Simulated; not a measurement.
## The vacancy V_Cl in Li2ZnCl4 (Fd-3m) at charge 0

Wanted: the geometry of V_Cl at charge 0 in Li2ZnCl4 (Fd-3m), and the states that it brings. We take a cell of 56 host atoms with 1 Cl taken out.

Main program and level: unnamed code; plane-wave PAW DFT, PBEsol; relaxation and single points of a defect supercell.

### Step 1. The structure

The cell holds 55 atoms: 16 Li, 8 Zn and 31 Cl. Its edges and angles: a = 10.231 Å, b = 10.231 Å, c = 10.231 Å, α = 90.0°, β = 90.0°, γ = 90.0°. It derives from Li2ZnCl4 (space group Fd-3m). Nearest the centre at fractional (0.378, 0.622, 0.622): Zn22 at 2.27 Å, Li12 at 2.52 Å, Li6 at 2.52 Å, Li1 at 2.52 Å, Cl50 at 3.52 Å, Cl55 at 3.52 Å, Cl32 at 3.52 Å, Cl47 at 3.62 Å.

Known beforehand: the electronic dielectric constant, 3.24, and the static one, 8.06, computed on the host (DFPT, PBEsol).

The cell's shortest repeat is 10.2 Å.

Spin is on, and the cell's moment is fixed at 1 μB.

### Step 2. Geometry, PBEsol

Each atom starts 0.05 Å or so off its site in a random direction: a symmetric start keeps its symmetry, and would miss off-centre moves and Jahn–Teller distortions. Forces are taken at the zone centre alone. The electron count is odd, so at least one spin is unpaired; this run locks the moment at 1 μB.

q0_M1.relax/input.yaml reads:

```yaml
crystal:
  lattice:
    - [10.2311792, 0.0, 0.0]
    - [0.0, 10.2311792, 0.0]
    - [0.0, 0.0, 10.2311792]
  atoms:
    - { symbol: Li, position: [0.375, 0.375, 0.625] }
    - { symbol: Li, position: [0.375, 0.875, 0.125] }
    - { symbol: Li, position: [0.875, 0.375, 0.125] }
    - { symbol: Li, position: [0.875, 0.875, 0.625] }
    - { symbol: Li, position: [0.375, 0.125, 0.875] }
    - { symbol: Li, position: [0.375, 0.625, 0.375] }
    - { symbol: Li, position: [0.875, 0.125, 0.375] }
    - { symbol: Li, position: [0.875, 0.625, 0.875] }
    - { symbol: Li, position: [0.125, 0.125, 0.625] }
    - { symbol: Li, position: [0.125, 0.625, 0.125] }
    - { symbol: Li, position: [0.625, 0.125, 0.125] }
    - { symbol: Li, position: [0.625, 0.625, 0.625] }
    - { symbol: Li, position: [0.125, 0.375, 0.875] }
    - { symbol: Li, position: [0.125, 0.875, 0.375] }
    - { symbol: Li, position: [0.625, 0.375, 0.375] }
    - { symbol: Li, position: [0.625, 0.875, 0.875] }
    - { symbol: Zn, position: [0.0, 0.0, 0.0] }
    - { symbol: Zn, position: [0.0, 0.5, 0.5] }
    - { symbol: Zn, position: [0.5, 0.0, 0.5] }
    - { symbol: Zn, position: [0.5, 0.5, 0.0] }
    - { symbol: Zn, position: [0.25, 0.25, 0.25] }
    - { symbol: Zn, position: [0.25, 0.75, 0.75] }
    - { symbol: Zn, position: [0.75, 0.25, 0.75] }
    - { symbol: Zn, position: [0.75, 0.75, 0.25] }
    - { symbol: Cl, position: [0.37836869, 0.12163131, 0.12163131] }
    - { symbol: Cl, position: [0.37836869, 0.62163131, 0.62163131] }
    - { symbol: Cl, position: [0.87836869, 0.12163131, 0.62163131] }
    - { symbol: Cl, position: [0.87836869, 0.62163131, 0.12163131] }
    - { symbol: Cl, position: [0.37163131, 0.37163131, 0.87163131] }
    - { symbol: Cl, position: [0.37163131, 0.87163131, 0.37163131] }
    - { symbol: Cl, position: [0.87163131, 0.37163131, 0.37163131] }
    - { symbol: Cl, position: [0.87163131, 0.87163131, 0.87163131] }
    - { symbol: Cl, position: [0.37836869, 0.37836869, 0.37836869] }
    - { symbol: Cl, position: [0.37836869, 0.87836869, 0.87836869] }
    - { symbol: Cl, position: [0.87836869, 0.37836869, 0.87836869] }
    - { symbol: Cl, position: [0.87836869, 0.87836869, 0.37836869] }
    - { symbol: Cl, position: [0.37163131, 0.12836869, 0.62836869] }
    - { symbol: Cl, position: [0.37163131, 0.62836869, 0.12836869] }
    - { symbol: Cl, position: [0.87163131, 0.12836869, 0.12836869] }
    - { symbol: Cl, position: [0.87163131, 0.62836869, 0.62836869] }
    - { symbol: Cl, position: [0.12836869, 0.37163131, 0.62836869] }
    - { symbol: Cl, position: [0.12836869, 0.87163131, 0.12836869] }
    - { symbol: Cl, position: [0.62836869, 0.37163131, 0.12836869] }
    - { symbol: Cl, position: [0.62836869, 0.87163131, 0.62836869] }
    - { symbol: Cl, position: [0.12836869, 0.12836869, 0.87163131] }
    - { symbol: Cl, position: [0.12836869, 0.62836869, 0.37163131] }
    - { symbol: Cl, position: [0.62836869, 0.12836869, 0.37163131] }
    - { symbol: Cl, position: [0.62836869, 0.62836869, 0.87163131] }
    - { symbol: Cl, position: [0.12163131, 0.37836869, 0.12163131] }
    - { symbol: Cl, position: [0.12163131, 0.87836869, 0.62163131] }
    - { symbol: Cl, position: [0.62163131, 0.37836869, 0.62163131] }
    - { symbol: Cl, position: [0.62163131, 0.87836869, 0.12163131] }
    - { symbol: Cl, position: [0.12163131, 0.12163131, 0.37836869] }
    - { symbol: Cl, position: [0.12163131, 0.62163131, 0.87836869] }
    - { symbol: Cl, position: [0.62163131, 0.12163131, 0.87836869] }
    - { symbol: Cl, position: [0.62163131, 0.62163131, 0.37836869] }
  supercell: [1, 1, 1]
  defects: [{ vacancy: 25 }]
basis:
  ecutwfc: 420
  xc_grid: 2
hamiltonian:
  xc: pbesol
kpoints:
  mp_grid: { grid: [1, 1, 1] }
magnetization:
  spin_polarized: true
  initial_magnetization: 1
  spin_locking: { lock_magnetization: hard }
scf:
  occupations: { method: fixed }
  max_iter: 80
output:
  forces: true
  charged_corrections: { epsilon: 3.24, static_epsilon: 8.06 }
relax:
  f_tol: 0.02
  max_steps: 80
  random_displacement: { amplitude: 0.05, seed: 1552 }
checkpoint:
  write: "../q0_M1.relax.run"
  compress: false
  write_wavefunctions: true
  write_every: 100000
```

On the command line:

```bash
$ dft run input.yaml --threads 4 --pin off --max-ram 6594MiB --backend cpu --events-out ev --progress --plain --runs-dir out
```

Numbers of over 12 decimals in the logs are rounded to 6 here.

Log:

```text
[... repeated set-up lines and file paths are left out, and long positions are rounded to six places ...]
Engine: dft, aarch64-unknown-linux-gnu
Pseudopotentials: kind: paw
Pseudopotential: Li, paw, valence charge 3, recommended cutoff 420 eV (normal), Li.paw
Pseudopotential: Zn, paw, valence charge 12, recommended cutoff 420 eV (normal), Zn.paw
Pseudopotential: Cl, paw, valence charge 7, recommended cutoff 420 eV (normal), Cl.paw
Functional definition: PBEsol
  exchange = pbesol_x
  correlation = pbesol_c
Crystal: 55 atoms, lattice volume = 1070.969 Å³
Basis set: ecut = 420 eV, 20863 PW (Γ), exchange–correlation on 144×144×144 points (8 copies of the dense FFT grid, shifted against one another)
Bands: 236, of which v1, the nominal top of the filled ones, is band 181 counted from 1 (180 counted from 0)
Symmetry: 1 space group operations
k-points: 1
Non-local potential: Li, projectors of the file, l = 0: 3, l = 1: 2, l = 2: 1
Non-local potential: Zn, projectors of the file, l = 0: 2, l = 1: 2, l = 2: 3, l = 3: 1
Non-local potential: Cl, projectors of the file, l = 0: 2, l = 1: 2, l = 2: 2
PAW form: soft (Blöchl's): semilocal exchange-correlation on the pseudo side does not see the compensation charge
PAW frozen core: Zn, regenerated for the run's functional, and the local potential with it (the file was generated under x = pbe(κ = 0.804, μ = 0.219515), c = pbe(β = 0.066725))
PAW frozen core: Cl, regenerated for the run's functional, and the local potential with it (the file was generated under x = pbe(κ = 0.804, μ = 0.219515), c = pbe(β = 0.066725))
PAW one-centre angular grid: Li, 110 points (default); XC on 64 Gauss nodes
PAW one-centre angular grid: Zn, 590 points (default); XC on 64 Gauss nodes
PAW one-centre angular grid: Cl, 110 points (default); XC on 64 Gauss nodes
Initial density: superposition of atomic densities (chi_scale 0.1, normalization cell, long waves kept (reshape's long-wave potential 0.24 eV rms))
Starting moments: Σ|m| = 1 μB on 55 of 55 sites
Initial wavefunctions: pseudopotential atomic-orbital guess
Functional: x = pbesol(κ = 0.804, μ = 0.123457), c = pbesol(β = 0.046)
SCF iter   1: F=—  HF=-62477.855037 eV  |F-HF|=—  |Δ(HF+E_count)|=         —  Δρ=3.79e-2 (↑3.62e-2 ↓3.79e-2)  dr2=3.96e1  dr2_m=6.73e-2  M=1.000 μB ∫|m|=1.020 μB  β_m=0.30  ethr=3.10e-3  ⟨swp⟩=5.0  Hψ=1510  notcnv=0  defer=106
preconditioner: auto → Resta (q_TF=auto, 2.276 Å⁻¹)  ε∞=3.2  [insulator: Δε(μ)=1.162 eV  Ē_g=13.890 eV  n_scr=202 (ndim 8)  ℏωp=20.6 eV  f_vac=0.003  ε∞_Penn≈3.2]
spin=Collinear: Resta preconditioning applied to the charge; magnetization (m = ρ↑ − ρ↓) channel mixes plain (no charge-response kernel on spin).
SCF iter   2: F=—  HF=-62466.041591 eV  |F-HF|=—  |Δ(HF+E_count)|=    1.18e1  Δρ=1.90e-2 (↑1.78e-2 ↓1.90e-2)  dr2=1.08e1  dr2_m=3.08e-2  M=1.000 μB ∫|m|=1.024 μB  β_m=0.41  ethr=3.10e-3  ⟨swp⟩=2.5  Hψ=761  notcnv=0  defer=107
SCF iter   3: F=—  HF=-62461.872554 eV  |F-HF|=—  |Δ(HF+E_count)|=    4.17e0  Δρ=5.67e-3 (↑5.03e-3 ↓5.67e-3)  dr2=1.25e0  dr2_m=5.93e-3  M=1.000 μB ∫|m|=1.048 μB  β_m=0.53  ethr=2.98e-3  ⟨swp⟩=2.0  Hψ=649  notcnv=0  defer=107
SCF iter   4: F=—  HF=-62461.454071 eV  |F-HF|=—  |Δ(HF+E_count)|=   4.18e-1  Δρ=1.51e-3 (↑1.51e-3 ↓1.47e-3)  dr2=1.09e-1  dr2_m=4.35e-4  M=1.000 μB ∫|m|=1.071 μB  β_m=0.77  ethr=3.48e-4  ⟨swp⟩=2.0  Hψ=759  notcnv=0  defer=107
SCF iter   5: F=—  HF=-62461.534840 eV  |F-HF|=—  |Δ(HF+E_count)|=   8.08e-2  Δρ=4.63e-4 (↑4.63e-4 ↓4.60e-4)  dr2=7.41e-3  dr2_m=2.59e-6  M=1.000 μB ∫|m|=1.080 μB  β_m=0.82  ethr=3.02e-5  ⟨swp⟩=2.0  Hψ=704  notcnv=0  defer=107
SCF iter   6: F=—  HF=-62461.537231 eV  |F-HF|=—  |Δ(HF+E_count)|=   2.39e-3  Δρ=2.41e-4 (↑2.39e-4 ↓2.41e-4)  dr2=1.51e-3  dr2_m=2.63e-7  M=1.000 μB ∫|m|=1.081 μB  β_m=0.68  ethr=2.05e-6  ⟨swp⟩=2.0  Hψ=704  notcnv=0  defer=107
SCF iter   7: F=—  HF=-62461.536635 eV  |F-HF|=—  |Δ(HF+E_count)|=   5.96e-4  Δρ=8.69e-5 (↑8.69e-5 ↓8.18e-5)  dr2=2.24e-4  dr2_m=2.83e-7  M=1.000 μB ∫|m|=1.081 μB  β_m=0.76  ethr=4.18e-7  ⟨swp⟩=2.0  Hψ=646  notcnv=0  defer=107
SCF iter   8: F=—  HF=-62461.536856 eV  |F-HF|=—  |Δ(HF+E_count)|=   2.21e-4  Δρ=1.73e-5 (↑1.69e-5 ↓1.73e-5)  dr2=1.35e-5  dr2_m=7.30e-8  M=1.000 μB ∫|m|=1.081 μB  β_m=0.79  ethr=6.20e-8  ⟨swp⟩=2.0  Hψ=646  notcnv=0  defer=107
SCF iter   9: F=-62461.536876 eV  HF=-62461.536875 eV  |F-HF|=1.67e-7  |Δ(HF+E_count)|=   1.92e-5  Δρ=6.87e-6 (↑6.87e-6 ↓6.27e-6)  dr2=1.55e-6  dr2_m=7.11e-9  M=1.000 μB ∫|m|=1.081 μB  ethr=2.77e-9  ⟨swp⟩=3.0  Hψ=1170  notcnv=0
SCF 1 converged in 9 iterations: F = -62461.536876 eV  dr2 = 1.55e-6
  greatest PAW one-centre occupation: 1.000 electrons in one spin orbital (limit 2), on the Li atom at site 2 (counted from 0), in its partial waves of l = 0
relax step   1: F+E_penalty+E_count = -62461.53687563 eV  Δ(F+E_penalty+E_count) = +0.000e0 eV  max|allowed force component| = 5.693e-1 eV/Å  Δτ_max = 0.0000 Å  (9 SCF iters, dr2 threshold 1.00e-5 eV, accepted)
[... the SCF cycles and remarks between the steps are left out from here to the last step ...]
relax step   2: F+E_penalty+E_count = -62461.85346619 eV  Δ(F+E_penalty+E_count) = -3.166e-1 eV  max|allowed force component| = 3.343e-1 eV/Å  Δτ_max = 0.1505 Å  (7 SCF iters, dr2 threshold 2.03e-5 eV, accepted)
relax step   3: F+E_penalty+E_count = -62461.99743263 eV  Δ(F+E_penalty+E_count) = -1.440e-1 eV  max|allowed force component| = 1.095e-1 eV/Å  Δτ_max = 0.2000 Å  (7 SCF iters, dr2 threshold 6.98e-6 eV, accepted)
relax step   4: F+E_penalty+E_count = -62462.01950663 eV  Δ(F+E_penalty+E_count) = -2.207e-2 eV  max|allowed force component| = 2.504e-2 eV/Å  Δτ_max = 0.0566 Å  (7 SCF iters, dr2 threshold 1.28e-6 eV, accepted)
SCF iter   1: F=—  HF=-62462.021680 eV  |F-HF|=—  |Δ(HF+E_count)|=         —  Δρ=3.95e-4 (↑3.37e-4 ↓3.95e-4)  dr2=3.39e-3  dr2_m=3.21e-5  M=1.000 μB ∫|m|=1.084 μB  β_m=0.30  ethr=1.03e-5  ⟨swp⟩=5.0  Hψ=1022  notcnv=0  defer=107
SCF iter   2: F=—  HF=-62462.020984 eV  |F-HF|=—  |Δ(HF+E_count)|=   6.96e-4  Δρ=2.65e-4 (↑2.23e-4 ↓2.65e-4)  dr2=1.43e-3  dr2_m=1.55e-5  M=1.000 μB ∫|m|=1.084 μB  β_m=0.57  ethr=9.39e-7  ⟨swp⟩=2.0  Hψ=682  notcnv=0  defer=107
SCF iter   3: F=—  HF=-62462.020559 eV  |F-HF|=—  |Δ(HF+E_count)|=   4.25e-4  Δρ=2.93e-5 (↑2.76e-5 ↓2.93e-5)  dr2=3.07e-5  dr2_m=3.24e-7  M=1.000 μB ∫|m|=1.084 μB  β_m=0.78  ethr=3.97e-7  ⟨swp⟩=2.0  Hψ=648  notcnv=0  defer=97
SCF iter   4: F=—  HF=-62462.021600 eV  |F-HF|=—  |Δ(HF+E_count)|=   1.04e-3  Δρ=2.24e-5 (↑2.24e-5 ↓2.17e-5)  dr2=1.30e-5  dr2_m=8.84e-9  M=1.000 μB ∫|m|=1.084 μB  β_m=0.63  ethr=8.50e-9  ⟨swp⟩=2.0  Hψ=692  notcnv=0  defer=94
SCF iter   5: F=—  HF=-62462.021592 eV  |F-HF|=—  |Δ(HF+E_count)|=   7.66e-6  Δρ=4.54e-6 (↑4.26e-6 ↓4.54e-6)  dr2=9.35e-7  dr2_m=2.02e-9  M=1.000 μB ∫|m|=1.084 μB  β_m=0.69  ethr=3.61e-9  ⟨swp⟩=2.0  Hψ=645  notcnv=0  defer=94
SCF iter   6: F=—  HF=-62462.021592 eV  |F-HF|=—  |Δ(HF+E_count)|=   5.10e-8  Δρ=1.34e-6 (↑1.31e-6 ↓1.34e-6)  dr2=1.47e-7  dr2_m=3.50e-10  M=1.000 μB ∫|m|=1.084 μB  β_m=0.84  ethr=2.59e-10  ⟨swp⟩=2.0  Hψ=611  notcnv=0  defer=94
SCF iter   7: F=-62462.021592 eV  HF=-62462.021592 eV  |F-HF|=6.98e-10  |Δ(HF+E_count)|=   4.35e-8  Δρ=3.65e-7 (↑3.65e-7 ↓3.49e-7)  dr2=9.30e-9  dr2_m=6.68e-11  M=1.000 μB ∫|m|=1.084 μB  ethr=2.77e-11  ⟨swp⟩=3.5  Hψ=1203  notcnv=0
SCF 5 converged in 7 iterations: F = -62462.021592 eV  dr2 = 9.30e-9
relax step   5: F+E_penalty+E_count = -62462.02159196 eV  Δ(F+E_penalty+E_count) = -2.085e-3 eV  max|allowed force component| = 1.323e-2 eV/Å  Δτ_max = 0.0119 Å  (7 SCF iters, accepted)
NSCF: frozen V_eff on 1 k-points
the band table was solved once a step of the walk had ended and its energy, with any forces and stress, was formed, with the checks that follow a solve (2293 applications of the Hamiltonian). They found nothing against the state; [...]
SCF converged after 7 iterations
Stability checked in part: among states of this total moment the steps that led to this state did not find it unstable. No probe was made; neither looks for a lower state of another moment (fixed_total_moment; see scf.lower_state_search)
Magnetization: 1.0000 μB (181.0000 up, 180.0000 down)
Absolute magnetization: 1.0660 μB (∫|ρ↑−ρ↓|, with the PAW one-centre terms)
Spin contamination: 0.0021 ħ² per cell (⟨S²⟩ above its minimum at these occupations)
Per-site moments (μB) at R_I (Å): [(0.00147192, 0.979775), (0.0020336, 1.010775), (0.000254643, 1.038533), [... 52 left out ...]
Free energy (F): -62462.021592 eV
Harris-Foulkes:  -62462.021592 eV  (|F-HF|=6.98e-10)
Internal energy: -62462.021592 eV  (E = F + TS)
E sigma→0 (E₀):  -62462.021592 eV
Fermi energy:    4.819872 (↑ 4.819872, ↓ 1.988765) eV
--- Per-component energies (eV) ---
  E_band       = -2139.443185
  E_kinetic    = 6393.872475
  E_local      = -26573.052524  (includes V_loc(G=0)·N_el)
  E_nonlocal   = 5318.255538
  E_hartree    = 10219.439554
  E_xc         = -4536.826444
  E_vxc        = -4399.203646  (∫ρ·V_xc dr)
  E_paw        = -34564.464476  (= ΣΔE_a)
  E_vpaw       = -3318.191626  (= ΣTr[D̂ρ^β])
  E_aug_tail   = 0.000070  (compensation charges beyond the density's cutoff)
  E_ewald      = -18728.056019
  E_core_change = 8.810235  (= ΣΔE_core)
  E_smearing   = -0.000000  (= −TS)
  E_closure    = -0.000000  (closes the sum)
  Σ components = -62462.021592   (vs F -62462.021592, Δ=0.00e0)
--- Forces (eV/Å), atoms counted from 1 ---
  atom   1  Li     0.01127953    -0.00488464    -0.00649521
  atom   2  Li    -0.00136177    -0.00101093     0.00120189
  [... 3 atoms left out ...]
  atom   6  Li     0.00951313    -0.00319411    -0.00030083
  [... 5 atoms left out ...]
  atom  12  Li     0.00132919    -0.00792140    -0.00768748
  [... 9 atoms left out ...]
  atom  22  Zn    -0.00372692     0.00353698     0.00655591
  [... 5 atoms left out ...]
  atom  28  Cl     0.00206203    -0.00288645     0.00525097
  [... 3 atoms left out ...]
  atom  32  Cl    -0.00316121     0.00145109     0.00349766
  [... 10 atoms left out ...]
  atom  43  Cl     0.00187219     0.00283116     0.00043563
  [... 3 atoms left out ...]
  atom  47  Cl     0.00459243     0.00581140     0.00404386
  [... 2 atoms left out ...]
  atom  50  Cl    -0.00352336    -0.00220529     0.00201927
  [... 4 atoms left out ...]
  atom  55  Cl    -0.00725869     0.00645335    -0.00042055
  max |Σ_I F_I| component: 1.93e-5 eV/Å
--- Band table (eV) ---
  k-point 0 ↑: bands = ["-41.0085", "-41.0081", "-41.0047", "-40.9419", [... 228 left out ...] "11.7321", "11.7676", "11.8401", "11.8404"]
  k-point 0 ↓: bands = ["-41.0065", "-41.0062", "-41.0028", "-40.9417", [... 228 left out ...] "11.7489", "11.7764", "11.8525", "11.8528"]
--- Relaxed structure (5 steps of the walk, 5 accepted, 0 SCFs on fresh bases) ---
  F+E_penalty+E_count = -62462.02159196 eV   max|allowed force component| = 1.323e-2 eV/Å
  atoms:
    - { symbol: Li, position: [0.377041, 0.353355, 0.622798] }
    - { symbol: Li, position: [0.371779, 0.878071, 0.121461] }
    [... 3 atoms left out ...]
    - { symbol: Li, position: [0.377293, 0.622489, 0.352879] }
    [... 5 atoms left out ...]
    - { symbol: Li, position: [0.647147, 0.622964, 0.622869] }
    [... 9 atoms left out ...]
    - { symbol: Zn, position: [0.260991, 0.739403, 0.739048] }
    [... 5 atoms left out ...]
    - { symbol: Cl, position: [0.370868, 0.373696, 0.866425] }
    [... 3 atoms left out ...]
    - { symbol: Cl, position: [0.377422, 0.383060, 0.383004] }
    [... 10 atoms left out ...]
    - { symbol: Cl, position: [0.626510, 0.866618, 0.629097] }
    [... 3 atoms left out ...]
    - { symbol: Cl, position: [0.626606, 0.629122, 0.866422] }
    [... 2 atoms left out ...]
    - { symbol: Cl, position: [0.617059, 0.383267, 0.622824] }
    [... 4 atoms left out ...]
    - { symbol: Cl, position: [0.617221, 0.622646, 0.383162] }
```

Run time: 51 s. Hardware: 4 threads of Arm Neoverse V2, shared host; peak memory 1.7 GiB.

The steps of the relaxation:

```tsv
step	energy less that of the first step (eV)	largest force component (eV/Å)
1	0.0000	0.5693
2	-0.3166	0.3343
3	-0.4606	0.1095
4	-0.4826	0.0250
5	-0.4847	0.0132
```

The atoms that moved most (Å, from the sites as typed, ahead of the random displacement, the mean shift of all atoms taken out):

```tsv
atom	dx	dy	dz	length
Li6	0.026	-0.031	-0.230	0.233
Li12	0.229	-0.026	-0.025	0.231
Li1	0.023	-0.226	-0.026	0.229
Zn22	0.115	-0.113	-0.116	0.198
Cl37	-0.002	0.002	-0.077	0.077
Cl39	0.077	0.004	0.002	0.077
Cl36	-0.003	-0.077	0.002	0.077
Li14	-0.013	0.014	0.062	0.065
```

The largest force component ends at 0.0132 eV/Å, within the tolerance of 0.02 eV/Å. The energy fell by 0.48 eV, counted from the randomly displaced start.

Neighbours of the ideal centre at the end:

```tsv
atom	distance (Å)
Zn22	2.083
Li1	2.745
Li6	2.750
Li12	2.750
Cl50	3.451
Cl32	3.452
Cl55	3.453
Cl40	3.564
Cl45	3.565
Cl28	3.566
Cl29	3.566
Cl47	3.568
Cl43	3.568
```

[end of part 1 of 2]

[Logs are printed without paths, hosts, clocks, repeated set-up lines and the standing remarks that a program may print on its own settings, such as how far it seeks lower states.]

[Hosts, paths, dates, database ids (printed as entryN), source tags and the programs' standing remarks are cut or masked in the printed files.]

[A defect's name tells the site on which it was built; relaxed atoms can leave that site.]

[For some hosts the program warned that the k-mesh of the response run may be too coarse for force constants and the static dielectric constant; such warnings are not shown here.]
